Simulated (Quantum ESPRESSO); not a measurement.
# NaI (Fm-3m): a volume series of phonon spectra, part 3 of 9

Wanted: mode Grüneisen parameters of NaI and a free-energy fit over volumes.

Measurements to reproduce:
- volume expansion coefficient 135 1e-6/K near room temperature (given in “Descriptors for thermal expansion in solids”, 2017, arXiv:1701.03966)

Quantum ESPRESSO 7.5; DFT PBE+D3(BJ), scalar-relativistic, plane waves, GBRV ultrasoft pseudopotentials.

So far. Step 2 (A first coarse run): The start is under -0.85 GPa at this level and looks like an insulator or semiconductor on this mesh. Step 3 (Finding the static equilibrium): After the last step pw.x solved the final cell once more on a basis chosen for it, which moves the energy without moving the atoms.

### 4. Ground state at this cell

A tight ground state at this cell gives the energy and pressure of this member.

The input, scf.in:

```
&control
   calculation = 'scf'
   prefix = 'x'
   outdir = './tmp'
   pseudo_dir = './pseudo'
   tprnfor = .true.
   tstress = .true.
/
&system
   ibrav = 0
   nat = 2
   ntyp = 2
   ecutwfc = 45.0
   ecutrho = 270.0
   occupations = 'fixed'
   nbnd = 10
   vdw_corr = 'grimme-d3'
   dftd3_version = 4
   dftd3_threebody = .false.
/
&electrons
   conv_thr = 1.0d-12
   mixing_beta = 0.7
   electron_maxstep = 100
/
ATOMIC_SPECIES
 Na     22.9898  Na.upf
 I     126.9045  I.upf
CELL_PARAMETERS angstrom
     0.000000000    3.182552446    3.182552446
     3.182552446    0.000000000    3.182552446
     3.182552446    3.182552446    0.000000000
ATOMIC_POSITIONS crystal
 Na     0.000000000   0.000000000   0.000000000
 I      0.500000000   0.500000000   0.500000000
K_POINTS automatic
 6 6 6 0 0 0
```

Command:

```console
$ OMP_NUM_THREADS=1 mpirun -n 8 pw.x -nk 8 -in scf.in > scf.out
```

The log of the run:

```text
[banner, memory and clock lines left out]
Program PWSCF v.7.5

     Message from routine setup:
     using ibrav=0 with symmetry is DISCOURAGED, use correct ibrav instead

     G-vector sticks info

     bravais-lattice index     =            0
     lattice parameter (alat)  =       8.5053  a.u.
     unit-cell volume          =     435.0642 (a.u.)^3
     number of atoms/cell      =            2
     number of atomic types    =            2
     number of electrons       =        16.00
     number of Kohn-Sham states=           10
     kinetic-energy cutoff     =      45.0000  Ry
     charge density cutoff     =     270.0000  Ry
     scf convergence threshold =      1.0E-12
     mixing beta               =       0.7000
     number of iterations used =            8  plain     mixing
     Exchange-correlation= SLA  PW   PBE  PBE
                           (   1   4   3   4   0   0   0)

     celldm(1)=   8.505296  celldm(2)=   0.000000  celldm(3)=   0.000000
     celldm(4)=   0.000000  celldm(5)=   0.000000  celldm(6)=   0.000000

     crystal axes: (cart. coord. in units of alat)
               a(1) = (   0.000000   0.707107   0.707107 )
               a(2) = (   0.707107   0.000000   0.707107 )
               a(3) = (   0.707107   0.707107   0.000000 )

     reciprocal axes: (cart. coord. in units 2 pi/alat)
               b(1) = ( -0.707107  0.707107  0.707107 )
               b(2) = (  0.707107 -0.707107  0.707107 )
               b(3) = (  0.707107  0.707107 -0.707107 )

     PseudoPot. # 1 for Na read from file:
     ./pseudo/Na.upf
     Pseudo is Ultrasoft, Zval =  9.0
     Using radial grid of  819 points,  5 beta functions with:
                l(1) =   0
                l(2) =   0
                l(3) =   1
                l(4) =   1
                l(5) =   2
     Q(r) pseudized with  8 coefficients,  rinner =    1.250   1.250   1.250
                                                       1.250   1.250

     PseudoPot. # 2 for I  read from file:
     ./pseudo/I.upf
     Pseudo is Ultrasoft + core correction, Zval =  7.0
     Using radial grid of  893 points,  6 beta functions with:
                l(1) =   0
                l(2) =   0
                l(3) =   1
                l(4) =   1
                l(5) =   2
                l(6) =   2
     Q(r) pseudized with  8 coefficients,  rinner =    1.500   1.500   1.500
                                                       1.500   1.500

     atomic species   valence    mass     pseudopotential
     Na                9.00    22.98980     Na( 1.00)
     I                 7.00   126.90450     I ( 1.00)

     48 Sym. Ops., with inversion, found

   Cartesian axes

     site n.     atom                  positions (alat units)
         1        Na     tau(   1) = (   0.0000000   0.0000000   0.0000000  )
         2        I      tau(   2) = (   0.7071068   0.7071068   0.7071068  )

     DFT-D3 Dispersion Correction (no 3-body):
       Reference C6 values for interpolation:

         atom   Coordination number   C6
         Na         0.000          3216.06
         Na         0.968           372.21
         I          0.000           703.93
         I          0.997           717.00

       Values used:

         atom   Coordination number  R0_AB[au]  C6      C8
         Na         6.221            3.504    372.21  48432.19
         I          5.835            3.532    717.00  65856.01

         Molecular C6 ( Ry / a.u.^6 ) =      2028.72

     number of k points=    16
                       cart. coord. in units 2pi/alat
        k(    1) = (   0.0000000   0.0000000   0.0000000), wk =   0.0092593
        k(    2) = (   0.1178511   0.1178511  -0.1178511), wk =   0.0740741
        k(    3) = (   0.2357023   0.2357023  -0.2357023), wk =   0.0740741
        k(    4) = (  -0.3535534  -0.3535534   0.3535534), wk =   0.0370370
        k(    5) = (   0.2357023   0.0000000  -0.0000000), wk =   0.0555556
        k(    6) = (   0.3535534   0.1178511  -0.1178511), wk =   0.2222222
        k(    7) = (  -0.2357023  -0.4714045   0.4714045), wk =   0.2222222
        k(    8) = (  -0.1178511  -0.3535534   0.3535534), wk =   0.2222222
        k(    9) = (   0.0000000  -0.2357023   0.2357023), wk =   0.1111111
        k(   10) = (   0.4714045   0.0000000  -0.0000000), wk =   0.0555556
        k(   11) = (  -0.1178511  -0.5892557   0.5892557), wk =   0.2222222
        k(   12) = (  -0.0000000  -0.4714045   0.4714045), wk =   0.1111111
        k(   13) = (  -0.7071068   0.0000000   0.0000000), wk =   0.0277778
        k(   14) = (  -0.2357023  -0.4714045   0.7071068), wk =   0.2222222
        k(   15) = (  -0.1178511  -0.3535534   0.5892557), wk =   0.2222222
        k(   16) = (  -0.7071068   0.2357023   0.0000000), wk =   0.1111111

     Dense  grid:    32647 G-vectors     FFT dimensions: (  45,  45,  45)

     Smooth grid:    17837 G-vectors     FFT dimensions: (  40,  40,  40)

     Check: negative core charge=   -0.000002

     Initial potential from superposition of free atoms

     starting charge      15.9936, renormalised to      16.0000
     Starting wfcs are    9 randomized atomic wfcs +    1 random wfcs

     per-process dynamical memory:    32.5 Mb

     Self-consistent Calculation

     iteration #  1     ecut=    45.00 Ry     beta= 0.70
     Davidson diagonalization with overlap
     ethr =  1.00E-02,  avg # of iterations =  5.1

     Threshold (ethr) on eigenvalues was too large:
     Diagonalizing with lowered threshold

     Davidson diagonalization with overlap
     ethr =  1.21E-04,  avg # of iterations =  4.8

     total energy              =    -161.21774688 Ry
     estimated scf accuracy    <       0.01811891 Ry

     iteration #  2     ecut=    45.00 Ry     beta= 0.70
     Davidson diagonalization with overlap
     ethr =  1.13E-04,  avg # of iterations =  2.2

     total energy              =    -161.22187016 Ry
     estimated scf accuracy    <       0.00165783 Ry

     iteration #  3     ecut=    45.00 Ry     beta= 0.70
     Davidson diagonalization with overlap
     ethr =  1.04E-05,  avg # of iterations =  3.7

     total energy              =    -161.22219742 Ry
     estimated scf accuracy    <       0.00008184 Ry

     iteration #  4     ecut=    45.00 Ry     beta= 0.70
     Davidson diagonalization with overlap
     ethr =  5.11E-07,  avg # of iterations =  3.9

     total energy              =    -161.22221518 Ry
     estimated scf accuracy    <       0.00000716 Ry

     iteration #  5     ecut=    45.00 Ry     beta= 0.70
     Davidson diagonalization with overlap
     ethr =  4.48E-08,  avg # of iterations =  2.3

     total energy              =    -161.22221655 Ry
     estimated scf accuracy    <       0.00000060 Ry

     iteration #  6     ecut=    45.00 Ry     beta= 0.70
     Davidson diagonalization with overlap
     ethr =  3.72E-09,  avg # of iterations =  3.8

     total energy              =    -161.22221686 Ry
     estimated scf accuracy    <       0.00000019 Ry

     iteration #  7     ecut=    45.00 Ry     beta= 0.70
     Davidson diagonalization with overlap
     ethr =  1.19E-09,  avg # of iterations =  2.6

     total energy              =    -161.22221690 Ry
     estimated scf accuracy    <          6.2E-11 Ry

     iteration #  8     ecut=    45.00 Ry     beta= 0.70
     Davidson diagonalization with overlap
     ethr =  3.86E-13,  avg # of iterations = 10.3

     total energy              =    -161.22221691 Ry
     estimated scf accuracy    <          1.7E-11 Ry

     iteration #  9     ecut=    45.00 Ry     beta= 0.70
     Davidson diagonalization with overlap
     ethr =  1.07E-13,  avg # of iterations =  2.2

     End of self-consistent calculation

          k = 0.0000 0.0000 0.0000 (  2229 PWs)   bands (ev):

   -48.3310 -20.2492 -20.2492 -20.2492  -9.0087   2.1468   2.1468   2.1468
     5.9266  10.0980

          k = 0.1179 0.1179-0.1179 (  2202 PWs)   bands (ev):

   -48.3309 -20.2509 -20.2492 -20.2492  -8.9236   1.3511   2.0623   2.0623
     6.7637   9.6313

          k = 0.2357 0.2357-0.2357 (  2205 PWs)   bands (ev):

   -48.3309 -20.2543 -20.2494 -20.2494  -8.7421   0.2366   1.9054   1.9054
     7.3093   9.9118

          k =-0.3536-0.3536 0.3536 (  2252 PWs)   bands (ev):

   -48.3309 -20.2561 -20.2495 -20.2495  -8.6446  -0.2184   1.8321   1.8321
     7.2544   9.6513

          k = 0.2357 0.0000-0.0000 (  2205 PWs)   bands (ev):

   -48.3309 -20.2506 -20.2497 -20.2497  -8.8970   1.3583   1.9123   1.9123
     7.0737   9.0489

          k = 0.3536 0.1179-0.1179 (  2205 PWs)   bands (ev):

   -48.3309 -20.2531 -20.2500 -20.2499  -8.7506   0.5496   1.6898   1.7330
     7.7699   8.9814

          k =-0.2357-0.4714 0.4714 (  2219 PWs)   bands (ev):

   -48.3308 -20.2551 -20.2504 -20.2499  -8.6237  -0.0053   1.4080   1.6937
     7.8483   8.9367

          k =-0.1179-0.3536 0.3536 (  2218 PWs)   bands (ev):

   -48.3309 -20.2546 -20.2508 -20.2495  -8.6541   0.1274   1.3282   1.8265
     8.0514   9.0812

          k = 0.0000-0.2357 0.2357 (  2215 PWs)   bands (ev):

   -48.3309 -20.2524 -20.2503 -20.2492  -8.8073   0.7747   1.6223   2.0150
     7.7007   9.2932

          k = 0.4714 0.0000-0.0000 (  2233 PWs)   bands (ev):

   -48.3309 -20.2532 -20.2508 -20.2508  -8.6709   0.4084   1.5093   1.5093
     7.2833   7.9848

          k =-0.1179-0.5893 0.5893 (  2222 PWs)   bands (ev):

   -48.3308 -20.2539 -20.2516 -20.2508  -8.5797   0.2167   1.0876   1.4452
     7.2308   8.2970

          k =-0.0000-0.4714 0.4714 (  2231 PWs)   bands (ev):

   -48.3308 -20.2535 -20.2528 -20.2502  -8.5715   0.4403   0.5642   1.5917
     7.7457   9.4259

          k =-0.7071 0.0000 0.0000 (  2200 PWs)   bands (ev):

   -48.3308 -20.2543 -20.2513 -20.2513  -8.5567   0.0747   1.3323   1.3323
     6.6784   7.6118

          k =-0.2357-0.4714 0.7071 (  2231 PWs)   bands (ev):

   -48.3308 -20.2538 -20.2514 -20.2502  -8.6327   0.3197   1.1417   1.5847
     8.1931   8.8923

          k =-0.1179-0.3536 0.5893 (  2220 PWs)   bands (ev):

   -48.3308 -20.2540 -20.2520 -20.2506  -8.5715   0.2755   0.8621   1.4345
     8.2655   8.8655

          k =-0.7071 0.2357 0.0000 (  2208 PWs)   bands (ev):

   -48.3308 -20.2535 -20.2520 -20.2514  -8.5489   0.3249   0.9359   1.1737
     7.5922   8.6375

     highest occupied, lowest unoccupied level (ev):     2.1468    5.9266

!    total energy              =    -161.22221691 Ry
     estimated scf accuracy    <          8.3E-14 Ry

     The total energy is the sum of the following terms:
     one-electron contribution =     -83.80567179 Ry
     hartree contribution      =      46.43851618 Ry
     xc contribution           =     -62.84810314 Ry
     ewald contribution        =     -60.96772680 Ry
     DFT-D3 Dispersion         =      -0.03923136 Ry

     convergence has been achieved in   9 iterations

     Forces acting on atoms (cartesian axes, Ry/au):

     atom    1 type  1   force =    -0.00000000    0.00000000    0.00000000
     atom    2 type  2   force =     0.00000000   -0.00000000   -0.00000000

     Total force =     0.000000     Total SCF correction =     0.000000

     Computing stress (Cartesian axis) and pressure

          total   stress  (Ry/bohr**3)                   (kbar)     P=       -0.02
  -0.00000013   0.00000000   0.00000000           -0.02        0.00        0.00
   0.00000000  -0.00000013   0.00000000            0.00       -0.02        0.00
   0.00000000   0.00000000  -0.00000013            0.00        0.00       -0.02

     XML data file, charge density, pseudopotentials, collected wavefunctions
```

Elapsed: 3.2 s, on 8 MPI ranks of Arm Neoverse V1, shared host.

On a basis chosen for the relaxed cell the pressure is -0.002 GPa, small enough for phonons.

### 5. Ph1.000 field d3hess

The input, d3hess.in:

```
&input
   prefix = 'x'
   outdir = './tmp'
   step = 0.001
/
```

Command:

```console
$ d3hess.x -in d3hess.in > d3hess.out
```

The log of the run:

```text
[banner, memory and clock lines left out]
Program d3hess v.7.5

     ./tmp/x.save/

     IMPORTANT: XC functional enforced from input :
     Exchange-correlation= PBE
                           (   1   4   3   4   0   0   0)
     Any further DFT definition will be discarded
     Please, verify this is what you really want

     G-vector sticks info

     Check: negative core charge=   -0.000002

     Differentiation step:           0.001000000000
     DFT-D3 version:    4
     DFT-D3 threebody: F
     Using a general (and memory consuming) algorithm for any q

 |G(force)| =   8.8813286199557022E-003  supercell gradient
 |G(force)| =   3.9806556803163474E-008  supercell gradient for atoms in the unit cell
 |G(force)| =   3.9806556803163474E-008  unit cell gradient

     Number of images for CN:    6   6   6

     Number of images for VdW:   14  14  14

     DFT-D3 dispersion forces in the unit cell:
     atom    1 type  1   force =    -0.00000001   -0.00000001   -0.00000001
     atom    2 type  2   force =     0.00000001    0.00000001    0.00000001

     Number of cells replicated along each semiaxis:   14  14  14

     Number of cells used for Hessian allocations:   14  14  14
     Number of cells in the supercell (Hessian):     24389
     Number of atoms in the supercell (Hessian):     48778
     Hessian allocation dimensions:    878004

     Three body terms in DFT-D3 disabled for Hessian calculation
     Displacement step:    1   1  -1

 |G(force)| =   7.3031110248885020E-003  supercell gradient
 |G(force)| =   1.0538830812044461E-007  supercell gradient for atoms in the unit cell
 |G(force)| =   1.0538830812044461E-007  unit cell gradient
     Displacement step:    1   1   1

 |G(force)| =   7.3031220012434710E-003  supercell gradient
 |G(force)| =   7.8853484183551094E-008  supercell gradient for atoms in the unit cell
 |G(force)| =   7.8853484183551094E-008  unit cell gradient
 |H(unit cell)| =   1.5770465787187446E-007
     Displacement step:    1   2  -1

 |G(force)| =   7.3031110248890276E-003  supercell gradient
 |G(force)| =   1.0538830811977832E-007  supercell gradient for atoms in the unit cell
 |G(force)| =   1.0538830811977832E-007  unit cell gradient
     Displacement step:    1   2   1

 |G(force)| =   7.3031220012437937E-003  supercell gradient
 |G(force)| =   7.8853484184879519E-008  supercell gradient for atoms in the unit cell
 |G(force)| =   7.8853484184879519E-008  unit cell gradient
 |H(unit cell)| =   1.5770465787421068E-007
     Displacement step:    1   3  -1

 |G(force)| =   7.3031110248885046E-003  supercell gradient
 |G(force)| =   1.0538830812028455E-007  supercell gradient for atoms in the unit cell
 |G(force)| =   1.0538830812028455E-007  unit cell gradient
     Displacement step:    1   3   1

 |G(force)| =   7.3031220012438067E-003  supercell gradient
 |G(force)| =   7.8853484185004801E-008  supercell gradient for atoms in the unit cell
 |G(force)| =   7.8853484185004801E-008  unit cell gradient
 |H(unit cell)| =   1.5770465787455622E-007
     Displacement step:    2   1  -1

 |G(force)| =   8.8812556115912076E-003  supercell gradient
 |G(force)| =   5.5430054496037811E-008  supercell gradient for atoms in the unit cell
 |G(force)| =   5.5430054496037811E-008  unit cell gradient
     Displacement step:    2   1   1

 |G(force)| =   8.8815843610945532E-003  supercell gradient
 |G(force)| =   9.1660996554572205E-008  supercell gradient for atoms in the unit cell
 |G(force)| =   9.1660996554572205E-008  unit cell gradient
 |H(unit cell)| =   1.1085779849638077E-007
     Displacement step:    2   2  -1

 |G(force)| =   8.8812556115908554E-003  supercell gradient
 |G(force)| =   5.5430054495178457E-008  supercell gradient for atoms in the unit cell
 |G(force)| =   5.5430054495178457E-008  unit cell gradient
     Displacement step:    2   2   1

 |G(force)| =   8.8815843610941629E-003  supercell gradient
 |G(force)| =   9.1660996553902917E-008  supercell gradient for atoms in the unit cell
 |G(force)| =   9.1660996553902917E-008  unit cell gradient
 |H(unit cell)| =   1.1085779849626960E-007
     Displacement step:    2   3  -1

 |G(force)| =   8.8812556115915632E-003  supercell gradient
 |G(force)| =   5.5430054497901846E-008  supercell gradient for atoms in the unit cell
 |G(force)| =   5.5430054497901846E-008  unit cell gradient
     Displacement step:    2   3   1

 |G(force)| =   8.8815843610943624E-003  supercell gradient
 |G(force)| =   9.1660996551669476E-008  supercell gradient for atoms in the unit cell
 |G(force)| =   9.1660996551669476E-008  unit cell gradient
 |H(unit cell)| =   1.1085779850136818E-007

     Writing Hessian on file: ./tmp/x.hess
```

Run time: 1.6 s. Hardware: 1 thread.

(Continued in part 4 of 9.)

[Logs are printed without paths, hosts, clocks, repeated set-up lines and the standing remarks that a program may print on its own settings, such as how far it seeks lower states.]

[Hosts, paths, dates, database ids (printed as entryN), source tags and the programs' standing remarks are cut or masked in the printed files.]

[A step with changed settings may run another functional than the one named; its input shows which.]

[Pressures of single members of a volume series are the stress at the run's cutoff; with an incomplete basis they can lie off −dE/dV of the same runs, and they are not shown converged.]
